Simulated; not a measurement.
# Phonon-limited resistivity of TiTe2 (P-3m1), part 2 of 3

Aim: how strongly do electrons couple to phonons in TiTe2 (P-3m1), and what resistivity does that give?

DFT PBE, scalar-relativistic, plane waves, PAW; PAW set soft_1.

So far, coupling constant λ: step 5 (coupling and resistivity: q 2×2×1, k 6×6×3, scattering 8×8×8) 0.603. Also log mean phonon energy ħω_log (meV): step 5 12.9. The relaxed cell has a = 3.780, c = 6.773 Å (conventional setting).

## 6. Electron–phonon run: q 3×3×1, k 6×6×3, scattering 12×12×8

The next rung changes the q mesh, which sets the reach of the force constants and couplings; the scattering mesh, which samples the Fermi surface.

File input.yaml:

```yaml
crystal:
  lattice:
    - [3.7801021787, 0.0, 0.0]
    - [-1.8900510893, 3.2736645157, 0.0]
    - [0.0, 0.0, 6.7728417163]
  atoms:
    - { symbol: Ti, position: [0.0, 0.0, 0.0] }
    - { symbol: Te, position: [0.6666666667, 0.3333333333, 0.2541967521] }
    - { symbol: Te, position: [0.3333333333, 0.6666666667, 0.7458032479] }
kpoints:
  mp_grid: { grid: [6, 6, 3] }
hamiltonian:
  xc: pbe
  pseudopotentials: { kind: paw, paw: { folder: soft_1 } }
scf:
  occupations: { method: methfessel_paxton, width: 0.2 }
output:
  eigenvalues: true
phonons:
  method: dfpt
  qmesh: [3, 3, 1]
  temperatures: { t_max: 1000, t_step: 50 }
  qpath:
    path:
      - [[0.0, 0.0, 0.0], [0.5, 0.0, 0.0], [0.33333333, 0.33333333, 0.0], [0.0, 0.0, 0.0], [0.0, 0.0, 0.5], [0.5, 0.0, 0.5], [0.33333333, 0.33333333, 0.5], [0.0, 0.0, 0.5]]
      - [[0.5, 0.0, 0.5], [0.5, 0.0, 0.0]]
      - [[0.33333333, 0.33333333, 0.5], [0.33333333, 0.33333333, 0.0]]
    npoints: 10
  electrical_resistivity:
    mesh: [12, 12, 8]
    temperatures: [20.0, 50.0, 77.0, 100.0, 150.0, 200.0, 300.0, 400.0, 600.0, 800.0]
  superconductivity: { mesh: [12, 12, 8] }
```

The run is started by

```console
> dft run input.yaml --threads 4 --pin off --max-ram 12288MiB --backend cpu --events-out ev --progress --plain --runs-dir out
```

It took 96 s on 4 threads of Arm Neoverse V1, shared host; peak memory 0.96 GiB; 6 min of CPU time.

Numbers from this step:

* zero point energy: 0.07099 eV/cell
* Debye temperature (second moment): 260 K
* resistivity at 300 K: 104.8 μΩ cm, mean of the axes
* coupling constant λ: 0.3098
* density of states at the Fermi level: 0.7429 states/eV a spin and cell
* log mean phonon energy ħω_log: 14.1 meV
* transport coupling constant λ_tr: 0.4919, 0.4919, 0.3375 (xx, yy, zz)
* Drude plasma energy: 2.895, 2.895, 1.22 eV (xx, yy, zz)
* resistivity times mean free path: 28.27, 28.27, 85.33 × 10⁻¹⁶ Ω m² (xx, yy, zz)
* second-moment phonon energy ħω₂: 16.62 meV

Solved on the 3×3×1 mesh alone; all other wavevectors are interpolated, and an axis with one point has no dispersion of its own. The phonon branches at the labelled points (cm⁻¹):

```
    point  branch 1  branch 2  branch 3  branch 4  branch 5  branch 6  branch 7  branch 8  branch 9
        Γ         0         0         0        94        94       135       170       170       264
  halfway        45        49        71        94       112       122       138       201       238
        M        83        85        90       103       117       122       136       196       250
  halfway        83        84        90       108       110       130       175       200       244
        K        85        85        86       114       114       128       203       224       224
  halfway        47        57        82       100       112       120       147       208       230
        Γ         0         0         0        94        94       135       170       170       264
  halfway        33        33        46        86        86       124       171       171       265
        A        59        59        68        68        77       105       172       172       266
  halfway        63        73        81        82       100       109       141       201       240
        L        84        85       100       108       113       122       122       199       250
  halfway        80        89        99       108       108       121       175       202       244
        H        83        83       102       114       116       116       205       223       223
  halfway        66        79        84        86       103       110       150       207       232
        A        59        59        68        68        77       105       172       172       266
jump to L        84        85       100       108       113       122       122       199       250
  halfway        84        86        94       102       118       122       129       198       250
        M        83        85        90       103       117       122       136       196       250
jump to H        83        83       102       114       116       116       205       223       223
  halfway        84        84        92       115       115       122       204       224       224
        K        85        85        86       114       114       128       203       224       224
```

The Eliashberg function α²F has structure finer than the step of the table below, so its rows give means over 1 meV, whole bins alone (the curve runs from 0.129 to 32.8 meV). Peaks (meV: height): α²F 10.4: 0.150, 13.8: 0.342, 15.3: 0.520, 17.6: 0.177, 21.8: 0.122, 24.8: 0.173, 29.2: 0.129; α²F tr 13.8: 0.447, 15.3: 0.923, 17.6: 0.268, 23.0: 0.252, 24.8: 0.250, 30.8: 0.182.

Table of Eliashberg function α²F by phonon energy; means over each step:

```
phonon energy (meV)      α²F   α²F tr
                  1   8.1e-5   7.7e-5
                  2  0.00122  0.00106
                  3  0.00410  0.00417
                  4  0.00781  0.00992
                  5   0.0117   0.0165
                  6   0.0161   0.0228
                  7   0.0225   0.0308
                  8   0.0275   0.0368
                  9   0.0412   0.0519
                 10    0.104    0.125
                 11    0.120    0.152
                 12    0.107    0.138
                 13    0.107    0.139
                 14    0.198    0.261
                 15    0.245    0.417
                 16    0.145    0.238
                 17    0.153    0.233
                 18    0.165    0.248
                 19   0.0988    0.143
                 20   0.0596   0.0757
                 21   0.0380   0.0387
                 22    0.109    0.118
                 23    0.106    0.229
                 24   0.0748    0.164
                 25    0.136    0.192
                 26   0.0470   0.0596
                 27  0.00260  0.00280
                 28   0.0122   0.0126
                 29   0.0832    0.100
                 30   0.0964    0.128
                 31   0.0520   0.0841
                 32  0.00963   0.0127
```

Resistivity, by row:

```
T (K)  ρ_xx (μΩ cm)   ρ_yy    ρ_zz  ρ by Ziman's lowest order, mean  ρ by relaxation times, mean  within 2 % of the coarser mesh
   20         0.156  0.156  0.8035                            0.624                       0.4082                              no
   50         3.763  3.763   15.48                            9.717                        7.475                              no
   77         10.47  10.47   39.53                            23.08                        19.25                              no
  100         16.72  16.72   61.28                            34.87                        29.95                              no
  150         29.74  29.74   103.5                            58.09                        51.18                              no
  200         41.78  41.78   137.1                            77.76                        68.99                              no
  300         63.73  63.73   187.1                            110.4                        97.66                              no
  400         83.72  83.72   224.8                            138.3                        121.2                              no
  600         119.5  119.5   283.3                            187.2                        160.4                              no
  800         151.1  151.1     329                            230.5                        193.2                              no
```

Some points of the scattering mesh along the symmetry lines, up to three branches each (those of largest λ), at most 39 rows; the frequencies are those of the scattering step, which can differ from the solved and plainly interpolated ones; single rows converge slowly. Mode couplings:

```
    q1      q2     q3  branch  ħω (meV)     λ_q  half width (meV)
0.3333  0.3333      0       1     10.49  0.0297           0.00764
0.3333  0.3333      0       2     10.49  0.0297           0.00764
0.3333  0.3333      0       6     15.85   0.026            0.0153
     0       0  0.375       6     13.97  0.0423            0.0193
     0       0  0.375       7     21.33   0.113              0.12
     0       0  0.375       8     21.33   0.113              0.12
0.4167  0.1667    0.5       2     11.03  0.0212           0.00601
0.4167  0.1667    0.5       3      12.3  0.0185           0.00653
0.4167  0.1667    0.5       4     13.35  0.0276            0.0115
   0.5       0  0.375       1     10.43  0.0539            0.0137
   0.5       0  0.375       3     12.51  0.0465             0.017
   0.5       0  0.375       6     15.14   0.814             0.435
0.3333  0.3333      0       1     10.49  0.0297           0.00764
0.3333  0.3333      0       2     10.49  0.0297           0.00764
0.3333  0.3333      0       6     15.85   0.026            0.0153
```

The Eliashberg function α²F has structure finer than the step of the table below, so its rows give means over 1 meV, whole bins alone (the curve runs from 0.129 to 32.8 meV). Peaks (meV: height): α²F 10.4: 0.150, 13.8: 0.342, 15.3: 0.520, 17.6: 0.177, 21.8: 0.122, 24.8: 0.173, 29.2: 0.129; Ti 15.3: 0.404, 18.2: 0.119, 21.8: 0.096, 24.8: 0.136, 29.2: 0.109; Te 10.4: 0.131, 13.8: 0.305, 15.3: 0.115.

The Eliashberg function α²F by phonon energy; means over each step:

```
phonon energy (meV)      α²F       Ti       Te
                  1   8.1e-5   4.2e-6   7.7e-5
                  2  0.00122   2.3e-4  0.00101
                  3  0.00410   6.7e-4  0.00341
                  4  0.00781  0.00137  0.00645
                  5   0.0117  0.00209  0.00959
                  6   0.0161  0.00299   0.0131
                  7   0.0225  0.00437   0.0181
                  8   0.0275  0.00542   0.0220
                  9   0.0412  0.00674   0.0345
                 10    0.104   0.0124   0.0914
                 11    0.120   0.0147    0.105
                 12    0.107  0.00748   0.0999
                 13    0.107  0.00487    0.102
                 14    0.198   0.0189    0.179
                 15    0.245    0.156   0.0888
                 16    0.145   0.0945   0.0505
                 17    0.153    0.106   0.0474
                 18    0.165    0.113   0.0519
                 19   0.0988   0.0700   0.0288
                 20   0.0596   0.0441   0.0156
                 21   0.0380   0.0295  0.00849
                 22    0.109   0.0852   0.0242
                 23    0.106   0.0814   0.0249
                 24   0.0748   0.0575   0.0172
                 25    0.136    0.108   0.0289
                 26   0.0470   0.0380  0.00900
                 27  0.00260  0.00214   4.5e-4
                 28   0.0122   0.0103  0.00185
                 29   0.0832   0.0706   0.0126
                 30   0.0964   0.0831   0.0133
                 31   0.0520   0.0452  0.00684
                 32  0.00963  0.00793  0.00169
```

λ by element:

```
share in the modes' patterns       λ
                          Ti  0.1352
                          Te  0.1746
```

λ by pair of elements:

```
motions of the sites of        λ
                  Ti-Ti   0.3395
                  Ti-Te  -0.2766
                  Te-Te   0.2469
```

Largest shares of lambda; single rows converge slowly. Strongest modes:

```
q1      q2     q3  star  branch  ħω (meV)     λ_q  half width (meV)
 0    -0.5  0.375     6       6     15.14  0.8135            0.4354
 0    -0.5   0.25     6       6     15.11  0.7515            0.4005
 0    -0.5  0.125     6       6     15.08  0.6661            0.3534
 0    -0.5   -0.5     3       6     15.16  0.8365            0.4484
 0  0.4167   0.25     6       6      15.2  0.4162            0.2243
 0  0.4167  0.125     6       6     15.22  0.4111            0.2222
 0  0.4167  0.375     6       7     15.26  0.4088             0.222
 0  0.4167   -0.5     6       7     15.35   0.399            0.2194
```

300 K. Table of cumulative share of the conductivity by mean free path:

```
mean free path (nm)  along x  along z
               1.12  0.00282   0.0187
               1.26  0.00477   0.0199
               1.41  0.00497   0.0204
               1.58  0.00545   0.0218
               1.78  0.00636   0.0271
               2.00   0.0106   0.0714
               2.24   0.0182   0.0961
               2.51   0.0295    0.143
               2.82   0.0587    0.214
               3.16      0.1    0.235
               3.55    0.219    0.314
               3.98    0.364    0.397
               4.47    0.487    0.540
               5.01    0.552    0.608
               5.62    0.596    0.653
               6.31    0.686    0.734
               7.08    0.826    0.781
               7.94    0.927    0.806
               8.91    0.967    0.816
                 10    0.992    0.852
               11.2    0.999    0.902
```

Resistivity by mesh:

```
   mesh  T (K)  mean rho (μΩ cm)
12x12x8     20            0.3718
12x12x8    300             104.8
12x12x8    800             210.4
  6x6x4     20            0.3491
  6x6x4    300               142
  6x6x4    800             327.8
```

Rigid bands, phonons held. Table of density of states per spin and coupling constant by shift of the Fermi level:

```
shift of the Fermi level (eV)  N (states/eV a spin)      λ
                       -0.095                 0.515  0.256
                       -0.090                 0.557  0.268
                       -0.085                 0.556  0.267
                       -0.080                 0.558  0.267
                       -0.075                 0.561  0.267
                       -0.070                 0.567  0.268
                       -0.065                 0.577  0.270
                       -0.060                 0.588  0.272
                       -0.055                 0.604  0.275
                       -0.050                 0.624  0.280
                       -0.045                 0.644  0.284
                       -0.040                 0.661  0.287
                       -0.035                 0.675  0.289
                       -0.030                 0.686  0.291
                       -0.025                 0.697  0.293
                       -0.020                 0.950  0.322
                       -0.015                 0.690  0.292
                       -0.010                 0.697  0.295
                       -0.005                 0.726  0.305
                        0.000                 0.743  0.310
                        0.005                 0.756  0.314
                        0.010                 0.761  0.316
                        0.015                 0.762  0.317
                        0.020                 0.759  0.318
                        0.025                 0.751  0.318
                        0.030                 0.742  0.319
                        0.035                 0.736  0.319
                        0.040                 0.736  0.322
                        0.045                 0.737  0.324
                        0.050                 0.740  0.327
                        0.055                 0.746  0.331
                        0.060                 0.753  0.335
                        0.065                 0.764  0.340
                        0.070                 0.775  0.345
                        0.075                 0.788  0.352
                        0.080                 0.810  0.364
                        0.085                 0.836  0.378
                        0.090                 0.850  0.383
                        0.095                 0.860  0.387
```

Share of the Fermi-level states against lambda of a state:

```
lambda of a state  share of the Fermi-level states
            0.181                           4.0e-4
            0.199                           0.0066
            0.218                            0.380
            0.237                            0.129
            0.255                           1.0e-4
            0.274                           1.0e-4
            0.293                           0.0038
            0.311                           0.0135
            0.330                           0.0092
            0.348                            0.106
            0.367                           0.0904
            0.386                           0.0569
            0.404                           0.0307
            0.423                           0.0507
            0.441                           0.0332
            0.460                           0.0017
            0.479                           0.0181
            0.497                           0.0174
            0.516                           0.0332
            0.535                           0.0157
            0.553                            0.002
            0.572                           7.0e-4
            0.590                                0
            0.609                                0
```

Harmonic. Thermo, by row:

```
T (K)  F_vib (meV/atom)  S (J/mol-atom/K)  C_V (J/mol-atom/K)
    0             23.66                 0                   0
   50             22.76             5.716               10.76
  100             17.04             16.09               18.75
  150              6.47             24.34               21.72
  200             -7.88             30.79               23.01
  250            -25.23                36               23.67
  300            -45.04             40.35               24.04
  350            -66.94             44.08               24.27
  400            -90.65             47.33               24.43
  450            -115.9             50.21               24.53
  500            -142.6              52.8               24.61
  550            -170.6             55.15               24.67
  600            -199.8              57.3               24.71
  650              -230             59.28               24.74
  700            -261.2             61.11               24.77
  750            -293.3             62.82               24.79
  800            -326.3             64.42               24.81
  850              -360             65.93               24.82
  900            -394.6             67.35               24.84
  950            -429.8             68.69               24.85
 1000            -465.8             69.96               24.86
```

The modes has structure finer than the step of the table below, so its rows give means over 10 cm⁻¹, whole bins alone (the curve runs from -10 to 284 cm⁻¹). Peaks (cm⁻¹: height): Te 84.2: 0.109, 111.9: 0.125; Ti 84.2: 0.0165, 135.9: 0.0172, 148.9: 0.0203, 185.8: 0.0129, 202.4: 0.0507, 233.8: 0.0423.

Phonopy on the run's constants, 17x17x9 mesh, Gaussian sigma 2.1 cm⁻¹. Table of modes by wavenumber; means over each step; values in 1/cm⁻¹/cell:

```
wavenumber (cm⁻¹)       Te       Ti
                0   1.2e-4   2.2e-5
               10   7.5e-4   1.4e-4
               20  0.00308   6.1e-4
               30  0.00616  0.00128
               40   0.0101  0.00224
               50   0.0161  0.00379
               60   0.0253  0.00635
               70   0.0392  0.00847
               80   0.0901   0.0141
               90   0.0878   0.0122
              100   0.0701  0.00499
              110   0.0966  0.00468
              120   0.0687  0.00541
              130   0.0261  0.00727
              140  0.00751   0.0131
              150  0.00723   0.0178
              160  0.00400   0.0111
              170  0.00296  0.00946
              180  0.00281  0.00934
              190  0.00305   0.0102
              200  0.00993   0.0382
              210  0.00670   0.0294
              220  0.00136  0.00704
              230  0.00435   0.0251
              240  0.00576   0.0343
              250  0.00294   0.0179
              260  0.00108  0.00509
              270   9.3e-5   4.4e-4
```

By its own test the run is not converged in the mesh. λ = 0.310 and 105 μΩ cm at 300 K, against 0.603 and 116 in the run with q 2×2×1, k 6×6×3, scattering 8×8×8 (-48.7 % and -9.7 %). The run's own test puts 65 % between its two finest meshes on the component of the resistivity at 300 K that moves most, more than that change. By the run's own test λ moves by 9 % between its two finest scattering meshes.

[end of part 2 of 3]

[Logs are printed without paths, hosts, clocks, repeated set-up lines and the standing remarks that a program may print on its own settings, such as how far it seeks lower states.]

[Hosts, paths, dates, database ids (printed as entryN), source tags and the programs' standing remarks are cut or masked in the printed files.]
